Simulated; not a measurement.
# B_i (4-fold void) (+3) in a 54-atom cell of BP (F-43m)

Aim: the structure, spin and electronic states of B_i (4-fold void) in BP (F-43m) with charge +3. The model is a cell of 54 host atoms with 1 B put in.

Main program and level: unnamed code; plane-wave PAW DFT, r2SCAN and HSE06; relaxation and single points of a defect supercell at fixed charge in a uniform background.

Most raw output is cut from this account.

In doubt: a hybrid run on one k-point (step 3), which bears on gaps, levels and energies.

## (1) The structure

The cell holds 55 atoms: 28 B and 27 P. Cell: a = 9.623 Å, b = 9.623 Å, c = 9.623 Å, α = 60.0°, β = 60.0°, γ = 60.0°. It derives from BP (space group F-43m). Nearest the centre at fractional (0.750, 0.083, 0.750): B55 at 0.00 Å, B41 at 1.96 Å, B5 at 1.96 Å, B37 at 1.96 Å, B47 at 1.96 Å, P52 at 2.27 Å, P36 at 2.27 Å, P54 at 2.27 Å. The cell carries charge +3.

Coordinates:

```xyz
55
Lattice="0.0000 6.8046 6.8046 6.8046 0.0000 6.8046 6.8046 6.8046 0.0000" Properties=species:S:1:pos:R:3 pbc="T T T"
B     0.0000    0.0000    0.0000
P     3.4023    3.4023    3.4023
B     2.2682    2.2682    0.0000
P     5.6705    5.6705    3.4023
B     4.5364    4.5364    0.0000
P     7.9386    7.9386    3.4023
B     2.2682    0.0000    2.2682
P     5.6705    3.4023    5.6705
B     4.5364    2.2682    2.2682
P     7.9386    5.6705    5.6705
B     6.8046    4.5364    2.2682
P    10.2068    7.9386    5.6705
B     4.5364    0.0000    4.5364
P     7.9386    3.4023    7.9386
B     6.8046    2.2682    4.5364
P    10.2068    5.6705    7.9386
B     9.0727    4.5364    4.5364
P    12.4750    7.9386    7.9386
B     0.0000    2.2682    2.2682
P     3.4023    5.6705    5.6705
B     2.2682    4.5364    2.2682
P     5.6705    7.9386    5.6705
B     4.5364    6.8046    2.2682
P     7.9386   10.2068    5.6705
B     2.2682    2.2682    4.5364
P     5.6705    5.6705    7.9386
B     4.5364    4.5364    4.5364
P     7.9386    7.9386    7.9386
B     6.8046    6.8046    4.5364
P    10.2068   10.2068    7.9386
B     4.5364    2.2682    6.8046
P     7.9386    5.6705   10.2068
B     6.8046    4.5364    6.8046
P    10.2068    7.9386   10.2068
B     9.0727    6.8046    6.8046
P    12.4750   10.2068   10.2068
B     0.0000    4.5364    4.5364
P     3.4023    7.9386    7.9386
B     2.2682    6.8046    4.5364
P     5.6705   10.2068    7.9386
B     4.5364    9.0727    4.5364
P     7.9386   12.4750    7.9386
B     2.2682    4.5364    6.8046
P     5.6705    7.9386   10.2068
B     4.5364    6.8046    6.8046
P     7.9386   10.2068   10.2068
B     6.8046    9.0727    6.8046
P    10.2068   12.4750   10.2068
B     4.5364    4.5364    9.0727
P     7.9386    7.9386   12.4750
B     6.8046    6.8046    9.0727
P    10.2068   10.2068   12.4750
B     9.0727    9.0727    9.0727
P    12.4750   12.4750   12.4750
B     5.6705   10.2068    5.6705
```

Screening for the image-charge correction: ε∞ = 9.31, ε0 = 9.42, computed on the host (DFPT, PBEsol, on the r2SCAN cell), and a cell off the functional's own equilibrium shifts the ionic part.

The cell's shortest repeat is 9.6 Å.

## (2) Geometry, r2SCAN

Each atom starts 0.05 Å or so off its site in a random direction: a symmetric start keeps its symmetry, and would miss off-centre moves and Jahn–Teller distortions. Forces are taken on a 2×2×2 shifted mesh. The cell holds 3 electrons fewer than the neutral one, with a uniform background that keeps it neutral on the whole.

qp3.relax/input.yaml reads:

```yaml
crystal:
  lattice:
    - [0.0, 2.26818541, 2.26818541]
    - [2.26818541, 0.0, 2.26818541]
    - [2.26818541, 2.26818541, 0.0]
  atoms:
    - { symbol: B, position: [0.0, 0.0, 0.0] }
    - { symbol: P, position: [0.75, 0.75, 0.75] }
  supercell: [3, 3, 3]
  defects: [{ interstitial: { symbol: B, position: [0.75, 0.083333, 0.75] } }]
total_charge: 3
basis:
  ecutwfc: 500
  xc_grid: 2
hamiltonian:
  xc: r2scan
  pseudopotentials: { kind: paw, paw: { folder: soft_1 } }
kpoints:
  mp_grid: { grid: [2, 2, 2], shift: [0.5, 0.5, 0.5] }
scf:
  occupations: { method: fixed }
  max_iter: 100
output:
  forces: true
  charged_corrections:
    epsilon: 9.31
    static_epsilon: 9.42
    defect_position: [0.75, 0.083333, 0.75]
relax:
  f_tol: 0.02
  max_steps: 60
  random_displacement: { amplitude: 0.05, seed: 4975 }
checkpoint:
  write: "../qp3.relax.run"
  compress: false
  write_wavefunctions: true
  write_every: 100000
```

Launch:

```console
dft run input.yaml --threads 8 --pin off --max-ram 18841MiB --backend cpu --events-out ev --progress --plain --runs-dir out
```

Run time: 86 s. Hardware: 8 threads of Arm Neoverse V2, shared host; peak memory 3 GiB; 11 min of CPU time.

Step by step:

| step | energy less that of the first step (eV) | largest force component (eV/Å) |
| --- | --- | --- |
| 1 | 0.0000 | 3.3902 |
| 2 | -1.6510 | 1.3502 |
| 3 | -2.0036 | 0.2764 |
| 4 | -2.0204 | 0.0728 |
| 5 | -2.0213 | 0.0264 |
| 6 | -2.0129 | 0.0986 |
| 7 | -2.0216 | 0.0211 |
| 8 | -2.0218 | 0.0171 |

Relaxation step 6 was tried and not accepted.

The atoms that moved most (Å, from the sites as typed, ahead of the random displacement, the mean shift of all atoms taken out):

| atom | dx | dy | dz | length |
| --- | --- | --- | --- | --- |
| P54 | -0.004 | 0.074 | -0.002 | 0.074 |
| P24 | 0.072 | -0.008 | 0.005 | 0.072 |
| P36 | -0.003 | 0.001 | -0.072 | 0.072 |
| P40 | 0.007 | -0.005 | 0.066 | 0.067 |
| P22 | 0.006 | -0.065 | 0.002 | 0.066 |
| P52 | -0.065 | 0.003 | -0.004 | 0.065 |
| B37 | -0.034 | -0.025 | 0.029 | 0.051 |
| B13 | -0.024 | 0.018 | -0.022 | 0.037 |

The largest force component ends at 0.0171 eV/Å, within the tolerance of 0.02 eV/Å. The energy fell by 2.02 eV, counted from the randomly displaced start.

Neighbours of B55 at the end:

| atom | distance (Å) |
| --- | --- |
| B37 | 1.915 |
| B5 | 1.930 |
| B47 | 1.930 |
| B41 | 1.946 |
| P40 | 2.324 |
| P24 | 2.329 |
| P22 | 2.331 |
| P52 | 2.344 |
| P54 | 2.344 |
| P36 | 2.350 |

## (3) Relaxing the atoms, HSE06

A change of functional changes the forces, most of all where a carrier localises, so the structure is relaxed again under HSE06.

The sampling is now one point at (¼, ¼, ¼).

qp3.hrelax/input.yaml reads:

```yaml
crystal:
  checkpoint: "../qp3.relax.run"
  host: checkpoint
total_charge: 3
basis:
  ecutwfc: 420
  xc_grid: 2
hamiltonian:
  xc: hse06
  pseudopotentials: { kind: paw, paw: { folder: soft_1 } }
kpoints:
  mp_grid: { grid: [1, 1, 1], shift: [0.25, 0.25, 0.25] }
scf:
  occupations: { method: fixed }
  max_iter: 100
output:
  forces: true
  charged_corrections:
    epsilon: 9.31
    static_epsilon: 9.42
    defect_position: [0.75, 0.083333, 0.75]
relax:
  f_tol: 0.03
  max_steps: 40
  escape_saddle: false
checkpoint:
  write: "../qp3.hrelax.run"
  compress: false
  write_wavefunctions: true
  write_every: 100000
```

Elapsed: 7.3 min, on 8 threads; peak memory 1.5 GiB; 56 min of CPU time.

Step by step:

| step | energy less that of the first step (eV) | largest force component (eV/Å) |
| --- | --- | --- |
| 1 | 0.0000 | 0.3403 |
| 2 | -0.0622 | 0.2685 |
| 3 | -0.1119 | 0.3112 |
| 4 | -0.1326 | 0.2203 |
| 5 | -0.1582 | 0.1470 |
| 6 | -0.1630 | 0.1149 |
| 7 | -0.1701 | 0.1196 |
| 8 | -0.1923 | 0.5195 |
| 9 | -0.2236 | 0.6170 |
| 10 | -0.3133 | 0.4251 |
| 11 | -0.3518 | 0.5598 |
| 12 | -0.4410 | 0.3904 |
| 13 | -0.4983 | 0.1892 |
| 14 | -0.4412 | 0.5688 |
| 15 | -0.5136 | 0.0579 |
| 16 | -0.5145 | 0.0249 |

Relaxation step 14 was tried and not accepted.

The atoms that moved most (Å):

| atom | dx | dy | dz | length |
| --- | --- | --- | --- | --- |
| B55 | -0.238 | 0.589 | 0.171 | 0.658 |
| B37 | -0.121 | -0.160 | 0.136 | 0.242 |
| B5 | -0.130 | 0.108 | 0.097 | 0.195 |
| P54 | 0.002 | 0.162 | 0.005 | 0.162 |
| P40 | 0.101 | -0.020 | -0.096 | 0.141 |
| B47 | 0.076 | -0.113 | 0.001 | 0.136 |
| B41 | 0.012 | -0.091 | -0.059 | 0.109 |
| P52 | 0.041 | -0.027 | -0.085 | 0.098 |

The largest force component ends at 0.0249 eV/Å, within the tolerance of 0.03 eV/Å. The energy fell by 0.51 eV.

Neighbours of B55 at the end:

| atom | distance (Å) |
| --- | --- |
| B5 | 1.578 |
| B37 | 1.707 |
| P54 | 1.939 |
| P52 | 2.171 |
| P40 | 2.172 |
| B41 | 2.415 |
| B47 | 2.497 |
| P36 | 2.615 |
| P24 | 2.656 |

Among the atoms that came to bonding distance: B5–B55 1.58 Å (from 1.93); B37–B55 1.71 Å (from 1.92).

## (4) Single point on the relaxed structure

The relaxed structure is kept and the sampling changed to a 2×2×2 shifted mesh. This run also reports how far each state near the gap is spread.

The sampling is now a 2×2×2 shifted mesh.

qp3.hyb/input.yaml reads:

```yaml
crystal:
  checkpoint: "../qp3.hrelax.run"
  host: checkpoint
total_charge: 3
basis:
  ecutwfc: 420
  xc_grid: 2
hamiltonian:
  xc: hse06
  pseudopotentials: { kind: paw, paw: { folder: soft_1 } }
kpoints:
  mp_grid: { grid: [2, 2, 2], shift: [0.5, 0.5, 0.5] }
scf:
  occupations: { method: fixed }
  max_iter: 100
output:
  forces: true
  charged_corrections:
    epsilon: 9.31
    static_epsilon: 9.42
    defect_position: [0.75, 0.083333, 0.75]
  eigenvalues: true
  eigenstates: { localisation: true }
  populations: true
checkpoint:
  read: "../qp3.hrelax.run"
  write: "../qp3.hyb.run"
  compress: false
  write_wavefunctions: false
  write_every: 100000
```

The job ended after 3.1 min (8 threads; peak memory 8.8 GiB).

Under HSE06 at a 2×2×2 shifted mesh the largest force component on this structure is 0.71 eV/Å, so it isn't at rest in these settings.

States next to the filling edge at the first k-point, on the run's own zero (eigenstates.tsv). The participation number counts the atoms that a state is spread over, of 55; bands count from 0.

| spin | band | energy (eV) | occupation | participation | largest share on | share |
| --- | --- | --- | --- | --- | --- | --- |
| both | 102 | 7.434 | 2.00 | 46.1 | P30 | 0.03 |
| both | 103 | 7.700 | 2.00 | 50.9 | B33 | 0.03 |
| both | 104 | 7.738 | 2.00 | 50.6 | B49 | 0.03 |
| both | 105 | 7.982 | 2.00 | 49.0 | B33 | 0.03 |
| both | 106 | 8.547 | 2.00 | 45.2 | B55 | 0.05 |
| both | 107 | 8.647 | 2.00 | 49.6 | B27 | 0.03 |
| both | 108 | 9.600 | 0.00 | 20.3 | B55 | 0.13 |
| both | 109 | 10.544 | 0.00 | 19.0 | B55 | 0.15 |
| both | 110 | 10.817 | 0.00 | 21.3 | P54 | 0.11 |
| both | 111 | 11.200 | 0.00 | 35.7 | B5 | 0.08 |
| both | 112 | 11.457 | 0.00 | 44.8 | P40 | 0.05 |

Under HSE06 at the first k-point of a 2×2×2 shifted mesh, the highest filled state is spread over 50 of 55 atoms, and the lowest empty one, 0.95 eV above it, is spread over 20 of 55 atoms.

Valence electrons by atom (Löwdin), nearest atoms first, with the excess over far atoms of the same element, which can also hold differences between inequivalent host sites (the log counts sites from 0):

| atom | distance from the centre (Å) | electrons | excess |
| --- | --- | --- | --- |
| B55 | 0.66 | 2.980 | -0.626 |
| B37 | 1.67 | 3.550 | -0.056 |
| B41 | 2.01 | 3.576 | -0.031 |
| B47 | 2.06 | 3.584 | -0.023 |
| B5 | 2.12 | 3.325 | -0.281 |
| P40 | 2.24 | 4.192 | -0.060 |
| P52 | 2.29 | 4.171 | -0.081 |
| P22 | 2.32 | 4.258 | 0.005 |

## (5) A variation

A result that moves with a numerical setting isn't converged in it, so settings are changed against the first run's last step.

qp3.relax.try0/input.yaml reads:

```yaml
crystal:
  lattice:
    - [0.0, 6.80455623, 6.80455623]
    - [6.80455623, 0.0, 6.80455623]
    - [6.80455623, 6.80455623, 0.0]
  atoms:
    - { symbol: B, position: [0.00127, 0.001773, 0.000788] }
    - { symbol: P, position: [0.250045, 0.250739, 0.250574] }
[... 2 atom lines left out ...]
    - { symbol: B, position: [-0.004457, 0.00112, 0.668764] }
[... 16 atom lines left out ...]
    - { symbol: P, position: [0.578335, 0.255639, 0.578772] }
[... 1 atom line left out ...]
    - { symbol: P, position: [0.578001, 0.25652, 0.92094] }
[... 4 atom lines left out ...]
    - { symbol: B, position: [0.330116, 0.334121, 0.66863] }
[... 6 atom lines left out ...]
    - { symbol: P, position: [0.578413, 0.911455, 0.921728] }
    - { symbol: B, position: [0.669536, 0.001778, -0.006476] }
[... 2 atom lines left out ...]
    - { symbol: P, position: [0.920753, 0.256005, 0.578635] }
    - { symbol: B, position: [0.668305, 0.000814, 0.668286] }
[... 5 atom lines left out ...]
    - { symbol: B, position: [0.667709, 0.33096, 0.667616] }
[... 4 atom lines left out ...]
    - { symbol: P, position: [0.921403, 0.911652, 0.579047] }
[... 1 atom line left out ...]
    - { symbol: P, position: [0.922331, 0.911089, 0.921897] }
    - { symbol: B, position: [0.749944, 0.085341, 0.749798] }
  host:
    repeats: [3, 3, 3]
    atoms:
      - { symbol: B, position: [0.0, 0.0, 0.0] }
      - { symbol: P, position: [0.75, 0.75, 0.75] }
total_charge: 3
basis:
  ecutwfc: 500
  xc_grid: 2
  ecutrho_ratio: 12
hamiltonian:
  xc: r2scan
  pseudopotentials: { kind: paw, paw: { folder: soft_1 } }
kpoints:
  mp_grid: { grid: [2, 2, 2], shift: [0.5, 0.5, 0.5] }
scf:
  occupations: { method: methfessel_paxton, width: 0.005 }
  algorithm: density_mixing
  max_iter: 100
output:
  forces: true
  charged_corrections:
    epsilon: 9.31
    static_epsilon: 9.42
    defect_position: [0.75, 0.083333, 0.75]
  eigenvalues: true
```

Elapsed: 20 s, on 8 threads; peak memory 4.3 GiB; 2.6 min of CPU time.

The change under test: scf.algorithm = "density_mixing", basis.ecutrho_ratio = 12, scf.occupations.method = "methfessel_paxton" (was "fixed") and scf.occupations.width = 0.005. Keys that steer the run, such as step limits, occupations and the start, can differ too, as the input shows.

The energy moves by 0.001 eV against the sound run on this structure.

From the caveats of place-levels on the HSE06 run of this state at a 2×2×2 shifted mesh, each cut to its opening words:

- charge +3: how wide its charge is, is not read beside other atoms or cores, and a band state would take no correction
- charge +3: a band-filling correction moves a carrier to the host's band edge, which changes its energy by -1.192 eV
- charge +3: its alignment with the host at atomic sites is doubtful: the mean over the far sites moves by -0.1356 eV from their farther parts to their nearer, more than [...]
- charge +3: the host's ions (past the first shell or, of a walk that freed a part, those that it held) aren't shown at rest: they stand up to 0.121 Å off their sites, 4.80 [...]
- charge +3: the far atoms show a dipole or second moment of the defect's charge, for which the correction takes or leaves out 0.527 eV: further moments aren't read, and [...]

## (6) Summary of results

```
charge                                                                 : +3
total moment                                                           : none, the run has no spin polarisation
energy gained in the first finished relaxation of this state as set up : 2.02 eV, from the start as set up
largest displacement from the places given at the start (HSE06)        : 0.67 Å, counted against the far atoms
neighbours of B55 (HSE06)                                              : B 1.58, B 1.71, P 1.94, P 2.17, P 2.17, B 2.41 Å
highest filled state at the first k-point                              : spread over 50 of 55 atoms
lowest empty state at the first k-point                                : 0.95 eV above it, spread over 20 of 55 atoms
```

In words: At charge +3 the cell relaxes by 2.02 eV from its start (a figure that depends in part on that start) in its first finished relaxation; after the last one (HSE06) atoms stand up to 0.67 Å from the places given at the start; at the first k-point the highest filled state is spread over 50 of 55 atoms and the lowest empty one lies 0.95 eV above it. place-levels (HSE06) holds charge +3 at 0 μB, and puts (+3/+2) at -0.20 eV (with band filling) above the valence top, with a gap of 1.87 eV. The energy fell by 2.022 eV from the randomly displaced start; against the sites as typed, P54 ends farthest off, by 0.07 Å, once the mean shift is taken out. Under HSE06, first to last step the energy falls by 0.514 eV; the largest move, 0.66 Å, is that of B55. Judged within 0.08 Å, the space group went from F-43m to Cm. Under HSE06 at a 2×2×2 shifted mesh, the place-levels run that reads this state adds a band-filling term of -1.19 eV, which it does where it finds carriers beyond a band edge of the host. Limits: force components of up to 0.71 eV/Å remain in a run at the final settings.

[Logs are printed without paths, hosts, clocks, repeated set-up lines and the standing remarks that a program may print on its own settings, such as how far it seeks lower states.]

[Hosts, paths, dates, database ids (printed as entryN), source tags and the programs' standing remarks are cut or masked in the printed files.]

[A defect's name tells the site on which it was built; relaxed atoms can leave that site.]

[For some hosts the program warned that the k-mesh of the response run may be too coarse for force constants and the static dielectric constant; such warnings are not shown here.]
